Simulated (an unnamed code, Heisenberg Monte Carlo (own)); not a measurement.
**BaMn2P2: the spin model worked by hand**

Given the computed couplings of BaMn2P2, work out by hand what they imply, and check the program's own numbers.

Program: the unnamed code. Level of theory: PBEsol; plane-wave spin-polarised DFT, collinear, PAW, exchange couplings from one run's states; PAW set soft_1. Results are calculated unless marked as measured.

The experiments to compare with:

“BaMn2P2: Highest magnetic ordering temperature 122-pnictide compound” (2024, arxiv:2402.06432) reports for BaMn2P2, ThCr2Si2-type tetragonal, by anisotropic magnetic susceptibility (Sn-flux-grown single crystal): ordering temperature (Neel temperature) 795 ± 15 K.

In doubt: couplings from runs with rigid moments are approximate, which bears on exchange couplings and what follows from them.

## Step 1: The starting structure

Symmetry: I4/mmm, No. 139, tetragonal system. The conventional cell has a = 4.037 Å, b = 4.037 Å, c = 13.061 Å, α = 90.00°, β = 90.00°, γ = 90.00°. Ba has 8 P at 3.41 Å nearest. Nearest to Mn lie 4 P at 2.46 Å. Nearest to P lie 4 Mn at 2.46 Å and 4 Ba at 3.41 Å. Farther neighbours are not listed.

## Step 2: What the run gave

input.yaml

```yaml
crystal:
  lattice:
    - [-2.0185, 2.0185, 6.5305]
    - [2.0185, -2.0185, 6.5305]
    - [2.0185, 2.0185, -6.5305]
  atoms:
    - { symbol: Ba, position: [0.0, 0.0, 0.0] }
    - { symbol: Mn, position: [0.75, 0.25, 0.5], spin: 3.2 }
    - { symbol: Mn, position: [0.25, 0.75, 0.5], spin: -3.2 }
    - { symbol: P, position: [0.357, 0.357, 0.0] }
    - { symbol: P, position: [0.643, 0.643, 0.0] }
magnetization:
  spin_polarized: true
kpoints:
  mp_grid: { grid: [14, 14, 14] }
  band_path:
    path:
      - [0.0, 0.0, 0.0]
      - [0.0, 0.0, 0.5]
      - [0.25, 0.25, 0.25]
      - [0.0, 0.5, 0.0]
      - [0.0, 0.0, 0.0]
      - [0.5, 0.5, -0.5]
      - [0.2738838672, 0.7261161328, -0.2738838672]
    npoints: 11
hamiltonian:
  xc: pbesol
  pseudopotentials: { kind: paw, paw: { folder: soft_1 }, xc_functional: pbe }
scf:
  occupations: { method: fermi_dirac, width: 0.1 }
  lower_state_search: "off"
output:
  write_bands: true
  eigenstates:
    nscf_kmesh: { grid: [14, 14, 14] }
    top_band: c50
    exchange_couplings: { magnetic: [{ species: Mn }] }
checkpoint:
  read: ground.run
```

Started as:

```sh
> dft run input.yaml --threads 4 --pin off --max-ram 8192MiB --backend cpu --events-out ev --progress --plain --runs-dir out
```

Numbers of over 12 decimals in the logs are rounded to 6 here.

The log of the run:

```text
[...]
k-point 0 ↑: bands = [... 21 lower, 8.0414, 10.0697, 10.0697, 10.2108, 10.5305, 10.6265, 11.5708, 12.1632, ... 5 higher]
  k-point 1 ↑: bands = [... 21 lower, 8.0962, 9.8112, 9.8920, 10.1937, 10.5979, 10.7935, 11.5598, 12.2333, ... 5 higher]
  k-point 2 ↑: bands = [... 21 lower, 8.1433, 9.4046, 9.5880, 10.0733, 10.6296, 11.0291, 11.5555, 11.9348, ... 5 higher]
  k-point 243 ↓: bands = [... 21 lower, 8.4803, 8.9613, 10.1317, 10.1317, 10.4258, 10.5059, 11.5739, 11.8376, ... 5 higher]
[key lines of the parts left out:]
SCF converged after 3 iterations
Magnetization: -0.0000 μB (25.0000 up, 25.0000 down)
Free energy (F): -15083.925247 eV
Fermi energy:    10.236713 eV
```

It took 2.2 min on 4 threads of Intel Xeon Platinum 8488C (Sapphire Rapids), shared host; peak memory 2.3 GiB; 8.7 min of CPU time.

No rotation is typed; constrained moments failed or did not fit here, and the run fell back to rigid ones.

This run about the antiferromagnetic state, at rigid moments, gave the couplings below. The convention is E = −Σ J_ij e_i·e_j over ordered pairs of unit vectors, so every pair counts twice and J > 0 favours parallel moments. The Mn atoms that carry the moments see the same couplings, so one of them stands for all; s is +1 for neighbours whose moment is parallel in this state and −1 for opposed ones.

| distance (Å) | neighbours z | s | J (meV) |
| --- | --- | --- | --- |
| 2.85 | 4 | -1 | -48.1 |
| 4.04 | 4 | +1 | -19.4 |
| 5.71 | 4 | +1 | 4.4 |
| 6.38 | 8 | -1 | 1.98 |
| 6.53 | 2 | -1 | -3.24 |
| 7.13 | 8 | +1 | 0.441 |
| 7.68 | 4 | -1 | 0.586 |
| 7.68 | 4 | -1 | -0.737 |
| 8.07 | 4 | +1 | 1.64 |
| 8.56 | 4 | -1 | 0.643 |
| 8.67 | 8 | -1 | 0.379 |
| 9.03 | 8 | +1 | 0.193 |
| 9.13 | 16 | +1 | 0.143 |
| 10.29 | 8 | -1 | 0.491 |

Shells beyond 10.29 Å are left out: from this cut on the running sum stays, over the next shells, within 2.5 % of the sum out to 11.4 Å, so closeness to the program's value is partly built in; the exercise shows the formula.

## Step 3: The molecular field

In mean field each spin sees h = 2 J₀ m along its own direction, with J₀ = Σ z s J (the 2 comes from counting each pair twice). For classical unit spins m = coth x − 1/x with x = h/k_BT, which is x/3 for small x, so order sets in at k_BT = 2 J₀/3.

| distance (Å) | z × s × J | term (meV) | running J₀ (meV) | 2 J₀/3k_B (K) |
| --- | --- | --- | --- | --- |
| 2.85 | 4 × (-1) × (-48.1) | 192 | 192 | 1489 |
| 4.04 | 4 × (+1) × (-19.4) | -77.6 | 115 | 888 |
| 5.71 | 4 × (+1) × (4.4) | 17.6 | 132 | 1024 |
| 6.38 | 8 × (-1) × (1.98) | -15.8 | 117 | 902 |
| 6.53 | 2 × (-1) × (-3.24) | 6.48 | 123 | 952 |
| 7.13 | 8 × (+1) × (0.441) | 3.53 | 127 | 979 |
| 7.68 | 4 × (-1) × (0.586) | -2.34 | 124 | 961 |
| 7.68 | 4 × (-1) × (-0.737) | 2.95 | 127 | 984 |
| 8.07 | 4 × (+1) × (1.64) | 6.56 | 134 | 1035 |
| 8.56 | 4 × (-1) × (0.643) | -2.57 | 131 | 1015 |
| 8.67 | 8 × (-1) × (0.379) | -3.03 | 128 | 991 |
| 9.03 | 8 × (+1) × (0.193) | 1.54 | 130 | 1003 |
| 9.13 | 16 × (+1) × (0.143) | 2.29 | 132 | 1021 |
| 10.29 | 8 × (-1) × (0.491) | -3.93 | 128 | 991 |

With k_B = 0.08617 meV/K: T = 2 × 128.0 / (3 × 0.08617) = 991 K. The program, summing all shells, gives 997 K.

## Step 4: Energies of other orders

The energy of a collinear order is −Σ z s J a spin, with the signs s of that order. Summed by program over every pair out to 11.4 Å, against the free energies of self-consistent runs at a smearing of 0.1 eV (meV a magnetic atom, above «antiferro +−»; q in fractions of the reciprocal vectors of the smallest cell):

| typed order | from the couplings | self-consistent | largest moment (μB) |
| --- | --- | --- | --- |
| antiferro q=(0,0,1/2) +−+− | 30.9 | 148 | 3.20 |
| antiferro q=(0,1/2,0) +−+− | 144 | 160 | 3.02 |
| ferro ++ | 347 | 306 | 2.28 |

## Step 5: What came out

| Item | Value |
| --- | --- |
| J₀ from the table | 128 meV |
| mean-field temperature by hand | 991 K |
| mean-field temperature of the program | 997 K |

**Reading.** The table gives J₀ = 128 meV and a mean-field temperature of 991 K, 0.65 % from the program's value. Summed by distance, the neighbours at 2.85 Å support the order most, with 192 meV. The negative terms, 6 of 14, work against the order and lower J₀ by 105 meV together. The couplings miss the energies of the other orders by up to 79 %; leaving out the last 1 Å of pairs moves the sums by up to 1.19 meV. Fluctuations lower the estimate: 338 K by Tyablikov, 421 K by Monte Carlo (own code), smoothed heat-capacity peak and 471 K by its susceptibility peak, against 997 K in mean field. Possible causes of the miss against experiment: rigid moments can miss the size of the couplings.

What this leaves open: The temperatures are classical; quantum spins would order higher, so which level comes nearest to experiment can rest on a cancellation. On simple test lattices, Monte Carlo cells of this size put the heat-capacity peak about 5 % under the transition. In sibling runs with other settings (strain; 6 of 6 at rigid moments) the mean-field temperature, where this order stays the lowest by its couplings, runs from 801 to 1084 K; it is not, or not firmly, in 1 (isotropic strain -4 %). This exercise is set only for crystals whose listed pairs give the program's mean-field value within 4 %, so that agreement is no test of the method. Temperatures are for classical spins of fixed length. Couplings at rigid moments can miss size and sign. The cell is a database entry; whether it is the phase that this substance takes at low temperature was not checked, so the results belong to this structure alone. The program's own search for lower states was off in the run that this rests on.

Calculation against experiment:

| quantity | measured | mean field, by hand | Tyablikov | Monte Carlo (own code), smoothed heat-capacity peak | its susceptibility peak |
| --- | --- | --- | --- | --- | --- |
| ordering temperature (K) | 795 | 991 (+24.6 %) | 338 (-57.5 %) | 421 (-47.1 %) | 471 (-40.7 %) |

Measured values from arxiv:2402.06432 (2024).

How well it matches: For the ordering temperature, of the levels listed nearest comes mean field, by hand (+24.6 %) and farthest Tyablikov (-57.5 %). No cell relaxation is part of this session.

[Logs and program files are shortened in this print: banners, set-up blocks, solver, clock and traceback lines can be left out without a mark of their own.]

[Logs are printed without paths, hosts, clocks, repeated set-up lines and the standing remarks that a program may print on its own settings, such as how far it seeks lower states.]

[Hosts, paths, dates, database ids (printed as entryN), source tags and the programs' standing remarks are cut or masked in the printed files.]

[Where a cell is said to come from a database of computed structures, the database is the Materials Project.]
